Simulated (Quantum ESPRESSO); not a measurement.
# BaO (Fm-3m): modes at Γ and the response to a field, part 2 of 2

Aim: the zone-centre modes of BaO (Fm-3m).

Quantum ESPRESSO 7.5; DFT LDA, scalar-relativistic, plane waves, PseudoDojo norm-conserving pseudopotentials.

So far. Step 4 (Relaxing the cell and atoms): Little changed from the start: no atom moved by 0.005 Å and no cell edge by 0.1 %. Step 5 (Ground state): The cell stands at -0.0070 GPa, close enough for phonons. The relaxed cell has a = 5.442 Å (conventional setting).

The database entry behind the starting cell differs from later determinations by our own check (0.1 to 0.3 % short, probably kX units), so it need not match the best structure at ambient conditions.

### 6. Linear response at Γ

At q = 0 one unit cell holds all displacements; symmetry groups them into irreducible representations that are solved one by one. The response to a field gives ε∞ and the Born charges, which polar modes need.

ph.in

```
phonons
 &inputph
    prefix='x',
    outdir='./tmp',
    fildyn='g.dyn',
    tr2_ph=1.0d-18,
    epsil=.true.,
 /
0.000000000000 0.000000000000 0.000000000000
```

Command:

```
> OMP_NUM_THREADS=1 mpirun -n 4 ph.x -nk 4 -in ph.in > ph.out
```

Log:

```text
[banners, grids, parts of the stress and lines that vanish by symmetry left out]
[banner, memory and clock lines left out]
Program PHONON v.7.5

     ./tmp/x.save/

     IMPORTANT: XC functional enforced from input :
     Exchange-correlation= PW
                           (   1   4   0   0   0   0   0)
     Any further DFT definition will be discarded
     Please, verify this is what you really want

     G-vector sticks info

     Check: negative core charge=   -0.000002
     Reading collected, re-writing distributed wavefunctions in ./tmp/

     Number and degeneracy of irreps per q-point
       N         xq(1)         xq(2)         xq(3)   N irreps
       1   0.000000000   0.000000000   0.000000000       2
        3   3

     Calculation of q =    0.0000000   0.0000000   0.0000000

     phonons

     bravais-lattice index     =            0
     lattice parameter (alat)  =       7.2724  a.u.
     unit-cell volume          =     271.9646 (a.u.)^3
     number of atoms/cell      =            2
     number of atomic types    =            2
     kinetic-energy cut-off    =      72.0000  Ry
     charge density cut-off    =     288.0000  Ry
     convergence threshold     =      1.0E-18
     beta                      =       0.7000
     number of iterations used =            4
     Exchange-correlation= PW
                           (   1   4   0   0   0   0   0)

     celldm(1)=    7.27237  celldm(2)=    0.00000  celldm(3)=    0.00000
     celldm(4)=    0.00000  celldm(5)=    0.00000  celldm(6)=    0.00000

     crystal axes: (cart. coord. in units of alat)
               a(1) = (  0.0000  0.7071  0.7071 )
               a(2) = (  0.7071  0.0000  0.7071 )
               a(3) = (  0.7071  0.7071  0.0000 )

     reciprocal axes: (cart. coord. in units 2 pi/alat)
               b(1) = ( -0.7071  0.7071  0.7071 )
               b(2) = (  0.7071 -0.7071  0.7071 )
               b(3) = (  0.7071  0.7071 -0.7071 )

     Atoms inside the unit cell:

     Cartesian axes

     site n.  atom      mass           positions (alat units)
        1  Ba    137.3270   tau(    1) = (    0.00000    0.00000    0.00000  )
        2  O      15.9990   tau(    2) = (    0.70711    0.70711    0.70711  )

     Computing dynamical matrix for
                    q = (   0.0000000   0.0000000   0.0000000 )

     49 Sym.Ops. (with q -> -q+G )

     G cutoff =  385.8197  (  22371 G-vectors)     FFT grid: ( 40, 40, 40)
     number of k points=    29
                       cart. coord. in units 2pi/alat
        k(    1) = (   0.0000000   0.0000000   0.0000000), wk =   0.0039062
        k(    2) = (   0.0883883   0.0883883  -0.0883883), wk =   0.0312500
        k(    3) = (   0.1767767   0.1767767  -0.1767767), wk =   0.0312500
        [... further k-points left out ...]

     PseudoPot. # 1 for Ba read from file:
     ./pseudo/Ba.upf
     Pseudo is Norm-conserving + core correction, Zval = 10.0
     Using radial grid of 1912 points,  6 beta functions with:
                l(1) =   0
                l(2) =   0
                l(3) =   1
                l(4) =   1
                l(5) =   2
                l(6) =   2

     PseudoPot. # 2 for O  read from file:
     ./pseudo/O.upf
     Pseudo is Norm-conserving + core correction, Zval =  6.0
     Using radial grid of  926 points,  5 beta functions with:
                l(1) =   0
                l(2) =   0
                l(3) =   1
                l(4) =   1
                l(5) =   2

     Mode symmetry, O_h (m-3m)  point group:

     Electric field:
     Dielectric constant
     Born effective charges as d Force / d E

     Atomic displacements:
     There are    2 irreducible representations

     Representation     1      3 modes -  To be done

     Representation     2      3 modes -  To be done

     Alpha used in Ewald sum =   2.8000

     Electric Fields Calculation

      iter #   1   av.it.:   7.2
      thresh= 1.000E-02 alpha_mix =  0.700 |ddv_scf|^2 =  8.717E-08

      iter #   2   av.it.:  12.8
      thresh= 2.952E-05 alpha_mix =  0.700 |ddv_scf|^2 =  5.614E-09

      iter #   3   av.it.:  12.6
      thresh= 7.493E-06 alpha_mix =  0.700 |ddv_scf|^2 =  8.135E-11

      iter #   4   av.it.:  12.7
      thresh= 9.020E-07 alpha_mix =  0.700 |ddv_scf|^2 =  3.227E-12

      iter #   5   av.it.:  12.2
      thresh= 1.796E-07 alpha_mix =  0.700 |ddv_scf|^2 =  9.114E-14

      iter #   6   av.it.:  12.4
      thresh= 3.019E-08 alpha_mix =  0.700 |ddv_scf|^2 =  3.037E-16

      iter #   7   av.it.:  12.8
      thresh= 1.743E-09 alpha_mix =  0.700 |ddv_scf|^2 =  1.539E-17

      iter #   8   av.it.:  12.9
      thresh= 3.923E-10 alpha_mix =  0.700 |ddv_scf|^2 =  1.936E-20

     End of electric fields calculation

          Dielectric constant in cartesian axis

          (       4.337995461       0.000000000       0.000000000 )
          (       0.000000000       4.337995461       0.000000000 )
          (       0.000000000       0.000000000       4.337995461 )

          Effective charges (d Force / dE) in cartesian axis without acoustic sum rule applied (asr)

           atom    1  Ba    Mean Z*:        2.80292
      Ex  (        2.80292        0.00000       -0.00000 )
      Ey  (        0.00000        2.80292       -0.00000 )
      Ez  (       -0.00000        0.00000        2.80292 )
           atom    2  O     Mean Z*:       -2.80406
      Ex  (       -2.80406       -0.00000        0.00000 )
      Ey  (        0.00000       -2.80406        0.00000 )
      Ez  (       -0.00000        0.00000       -2.80406 )

          Effective charges Sum: Mean:       -0.00115
             -0.00115        0.00000       -0.00000
              0.00000       -0.00115        0.00000
             -0.00000       -0.00000       -0.00115

          Effective charges (d Force / dE) in cartesian axis with asr applied:
           atom    1  Ba    Mean Z*:        2.80349
      E*x (        2.80349        0.00000       -0.00000 )
      E*y (        0.00000        2.80349       -0.00000 )
      E*z (       -0.00000       -0.00000        2.80349 )
           atom    2  O     Mean Z*:       -2.80349
      E*x (       -2.80349       -0.00000        0.00000 )
      E*y (       -0.00000       -2.80349        0.00000 )
      E*z (        0.00000        0.00000       -2.80349 )

     Representation #   1 modes #   1   2   3

     Self-consistent Calculation

      iter #   1   av.it.:   7.0
      thresh= 1.000E-02 alpha_mix =  0.700 |ddv_scf|^2 =  6.646E-07

      iter #   2   av.it.:  13.0
      thresh= 8.152E-05 alpha_mix =  0.700 |ddv_scf|^2 =  2.425E-08

      iter #   3   av.it.:  13.1
      thresh= 1.557E-05 alpha_mix =  0.700 |ddv_scf|^2 =  3.234E-10

      iter #   4   av.it.:  12.9
      thresh= 1.798E-06 alpha_mix =  0.700 |ddv_scf|^2 =  7.421E-12

      iter #   5   av.it.:  13.0
      thresh= 2.724E-07 alpha_mix =  0.700 |ddv_scf|^2 =  9.249E-14

      iter #   6   av.it.:  12.7
      thresh= 3.041E-08 alpha_mix =  0.700 |ddv_scf|^2 =  2.641E-16

[...]
End of self-consistent calculation

     Convergence has been achieved

     Representation #   2 modes #   4   5   6

     Self-consistent Calculation

[...]
iter #   2   av.it.:  13.2
      thresh= 4.889E-05 alpha_mix =  0.700 |ddv_scf|^2 =  1.882E-08

      iter #   3   av.it.:  13.2
      thresh= 1.372E-05 alpha_mix =  0.700 |ddv_scf|^2 =  2.282E-10

      iter #   4   av.it.:  13.1
      thresh= 1.511E-06 alpha_mix =  0.700 |ddv_scf|^2 =  2.185E-13

      iter #   5   av.it.:  12.9
      thresh= 4.674E-08 alpha_mix =  0.700 |ddv_scf|^2 =  7.772E-15

      iter #   6   av.it.:  13.5
      thresh= 8.816E-09 alpha_mix =  0.700 |ddv_scf|^2 =  1.010E-16

      iter #   7   av.it.:  13.3
      thresh= 1.005E-09 alpha_mix =  0.700 |ddv_scf|^2 =  2.992E-18

      iter #   8   av.it.:  13.1
      thresh= 1.730E-10 alpha_mix =  0.700 |ddv_scf|^2 =  2.552E-20

     End of self-consistent calculation

     Convergence has been achieved

     Number of q in the star =    1
     List of q in the star:
          1   0.000000000   0.000000000   0.000000000

          Dielectric constant in cartesian axis

          (       4.337995461       0.000000000       0.000000000 )
          (       0.000000000       4.337995461       0.000000000 )
          (       0.000000000       0.000000000       4.337995461 )

          Effective charges (d Force / dE) in cartesian axis without acoustic sum rule applied (asr)

           atom    1  Ba    Mean Z*:        2.80292
      Ex  (        2.80292        0.00000       -0.00000 )
      Ey  (        0.00000        2.80292       -0.00000 )
      Ez  (       -0.00000        0.00000        2.80292 )
           atom    2  O     Mean Z*:       -2.80406
      Ex  (       -2.80406       -0.00000        0.00000 )
      Ey  (        0.00000       -2.80406        0.00000 )
      Ez  (       -0.00000        0.00000       -2.80406 )

          Effective charges Sum: Mean:       -0.00115
             -0.00115        0.00000       -0.00000
              0.00000       -0.00115        0.00000
             -0.00000       -0.00000       -0.00115

          Effective charges (d Force / dE) in cartesian axis with asr applied:
           atom    1  Ba    Mean Z*:        2.80349
      E*x (        2.80349        0.00000       -0.00000 )
      E*y (        0.00000        2.80349       -0.00000 )
      E*z (       -0.00000       -0.00000        2.80349 )
           atom    2  O     Mean Z*:       -2.80349
      E*x (       -2.80349       -0.00000        0.00000 )
      E*y (       -0.00000       -2.80349        0.00000 )
      E*z (        0.00000        0.00000       -2.80349 )

     Diagonalizing the dynamical matrix

     q = (    0.000000000   0.000000000   0.000000000 )

 **************************************************************************
     freq (    1) =      -0.005507 [THz] =      -0.183685 [cm-1]
     freq (    2) =      -0.005507 [THz] =      -0.183685 [cm-1]
     freq (    3) =      -0.005507 [THz] =      -0.183685 [cm-1]
     freq (    4) =       3.024760 [THz] =     100.895120 [cm-1]
     freq (    5) =       3.024760 [THz] =     100.895120 [cm-1]
     freq (    6) =       3.024760 [THz] =     100.895120 [cm-1]
 **************************************************************************

     Mode symmetry, O_h (m-3m)  point group:

     freq (   1-   3) =         -0.2  [cm-1]   --> T_1u G_15  G_4- I
     freq (   4-   6) =        100.9  [cm-1]   --> T_1u G_15  G_4- I
```

Run time: 70 s. Hardware: 4 MPI ranks of Arm Neoverse V2, shared host.

This step gave:

| Item | Value |
| --- | --- |
| miss of the charge sum rule | 0.001140 e |
| largest acoustic frequency at the zone centre before the sum rule | -0.18 cm⁻¹ |
| highest optical zone-centre mode (no LO-TO term) | 100.9 cm⁻¹ |
| lowest optical zone-centre mode | 100.9 cm⁻¹ |
| mean high-frequency dielectric constant | 4.338 |
| largest Born charge in size (third of the trace) | 2.804 e |

Born charge (rows field, columns displacement), before the sum rule (e), principal values of the symmetric part by kind of site:

| atom | atoms with these values | low | middle | high | mean |
| --- | --- | --- | --- | --- | --- |
| Ba1 | 1 | 2.80 | 2.80 | 2.80 | 2.80 |
| O2 | 1 | -2.80 | -2.80 | -2.80 | -2.80 |

In full for O2:

```
-2.80  0.00  0.00
 0.00 -2.80  0.00
 0.00  0.00 -2.80
```

High-frequency dielectric tensor:

```
4.34 0.00 0.00
0.00 4.34 0.00
0.00 0.00 4.34
```

The acoustic modes at Γ come out as far as 0.2 cm⁻¹ from zero, where they should vanish, a small numerical error; the Born charges miss their sum rule by 0.0011 e, which is good.

### 7. Modes with the sum rule

A rigid shift of the crystal must cost nothing, but grids and finite bases break this; the acoustic sum rule is imposed before the matrix is diagonalised again. With Born charges the intensities follow, and the static dielectric tensor.

dynmat.in

```
 &input
    fildyn='g.dyn',
    asr='simple',
    fileig='dynmat.eig',
    lperm=.true.,
 /
```

Command:

```
> dynmat.x -in dynmat.in > dynmat.out
```

Log:

```text
[banner, memory and clock lines left out]
Program DYNMAT v.7.5

     Reading Dynamical Matrix from file g.dyn
     ...Force constants read
     ...epsilon and Z* read
     A direction for q was not specified:TO-LO splitting will be absent

     Polarizability (A^3 units)
     multiply by 0.473336 for Clausius-Mossotti correction
        10.705123    0.000000    0.000000
         0.000000   10.705123    0.000000
         0.000000    0.000000   10.705123

     IR activities are in (D/A)^2/amu units

# mode   [cm-1]    [THz]      IR
    1     -0.00   -0.0000    0.0000
    2      0.00    0.0000    0.0000
    3      0.00    0.0000    0.0000
    4    100.90    3.0249   12.6542
    5    100.90    3.0249   12.6542
    6    100.90    3.0249   12.6542

Electronic dielectric permittivity tensor (relative, adimensional)
         4.337995    0.000000    0.000000
         0.000000    4.337995    0.000000
         0.000000    0.000000    4.337995

 ... with zone-center polar mode contributions
        70.116463   -0.000000    0.000000
        -0.000000   70.116463    0.000000
         0.000000    0.000000   70.116463
```

Run time: 0.47 s. Hardware: 1 thread.

Numbers from this step:

```yaml
mean_static_dielectric_constant: 70.12
```

Unit eigenvectors of the mass-weighted matrix after the sum rule; no LO-TO term. The modes at Γ (shares of kinetic energy by element, %):

| mode | frequency (cm⁻¹) | symmetry | Ba % | O % |
| --- | --- | --- | --- | --- |
| 1 | 0.0 | acoustic | 90 | 10 |
| 2 | 0.0 | acoustic | 90 | 10 |
| 3 | 0.0 | acoustic | 90 | 10 |
| 4 | 100.9 | T1u | 10 | 90 |
| 5 | 100.9 | T1u | 10 | 90 |
| 6 | 100.9 | T1u | 10 | 90 |

Displacements in mode 6 (100.9 cm⁻¹), the largest set to 1:
```
Ba1 -0.02 -0.12  0.00
O2   0.19  1.00  0.00
```

Degenerate modes summed, no LO-TO term. Infrared lines, with heights relative to the strongest:

| position (cm⁻¹) | lines merged | label | IR intensity, relative |
| --- | --- | --- | --- |
| 101 | 3 | T1u | 100 |

Static dielectric tensor (ions relaxed, fixed cell):

```
70.12  0.00  0.00
 0.00 70.12  0.00
 0.00  0.00 70.12
```

The rule moves no optical mode by more than 0.1 cm⁻¹.

### 8. Modes along a direction of q (1 0 0)

A longitudinal polar mode sets up a macroscopic field that stiffens it; the term hangs on the direction from which q goes to zero.

dynmat.in

```
 &input
    fildyn='g.dyn',
    asr='simple',
    fileig='dynmat.eig',
    q(1)=1.0,
    q(2)=0.0,
    q(3)=0.0,
 /
```

Command:

```
> dynmat.x -in dynmat.in > dynmat.out
```

Log:

```text
[banner, memory and clock lines left out]
Program DYNMAT v.7.5

     Reading Dynamical Matrix from file g.dyn
     ...Force constants read
     ...epsilon and Z* read

     Polarizability (A^3 units)
     multiply by 0.473336 for Clausius-Mossotti correction
        10.705123    0.000000    0.000000
         0.000000   10.705123    0.000000
         0.000000    0.000000   10.705123

     IR activities are in (D/A)^2/amu units

# mode   [cm-1]    [THz]      IR
    1     -0.00   -0.0000    0.0000
    2      0.00    0.0000    0.0000
    3      0.00    0.0000    0.0000
    4    100.90    3.0249   12.6542
    5    100.90    3.0249   12.6542
    6    405.66   12.1613   12.6542
```

The job ended after 0.47 s (1 thread).

Numbers from this step:

* highest mode moved by the LO-TO term: 405.7 cm⁻¹

Zone-centre frequencies as printed; negative means imaginary. Modes:

| mode | frequency (cm⁻¹) |
| --- | --- |
| 1 | 0 |
| 2 | 0 |
| 3 | 0 |
| 4 | 100.9 |
| 5 | 100.9 |
| 6 | 405.7 |

The field moves one mode, from 101 to 406 cm⁻¹; the others stay.

### 9. Results

| Quantity | Value |
| --- | --- |
| space group after relaxation | Fm-3m |
| volume per atom | 20.2 Å³ |
| gap on the k-mesh | 1.68 eV |
| highest optical zone-centre mode (no LO-TO term) | 100.9 cm⁻¹ |
| highest mode moved by the LO-TO term | 405.7 cm⁻¹ |
| mean high-frequency dielectric constant | 4.34 |
| largest Born charge in size (third of the trace) | 2.80 e |
| mean static dielectric constant | 70.1 |
| imaginary optical modes at the zone centre (no q mesh in this session) | none |

In words: At the LDA level the optical modes of BaO (Fm-3m) at the zone centre (no LO-TO term) lie at 101 cm⁻¹. Along the directions run, the highest mode that the macroscopic field moves lies at 406 cm⁻¹. Lattice motion raises the mean dielectric constant from 4.338 to 70.12. The Born charge of O is -2.804 e against a formal charge of -2: displacements drive charge along the bonds, a mark of mixed ionic and covalent bonding and of large LO-TO splittings. The Lyddane-Sachs-Teller relation holds: (ωLO/ωTO)² is 16.16 and ε₀/ε∞ is 16.16. Left out of this account: PBE with PseudoDojo NC, since it is gradient-corrected and no frozen-mode check or second program bears its response out. What is said of the levels holds for those shown. These are harmonic frequencies at zero temperature: anharmonic shifts and linewidths and thermal expansion are left out. Spin-orbit coupling is left out, which can matter for the heavy elements here. The relaxation ran at 72 Ry, under the 84 Ry recommended for these files; the stress of so short a basis can leave the cell about one per cent too small. The published file for Ba has no f projectors, which tends to make oxide cells too large.

[Host names and launcher messages were left out of these logs when they were recorded.]

[Logs are printed without paths, hosts, clocks, repeated set-up lines and the standing remarks that a program may print on its own settings, such as how far it seeks lower states.]

[Hosts, paths, dates, database ids (printed as entryN), source tags and the programs' standing remarks are cut or masked in the printed files.]
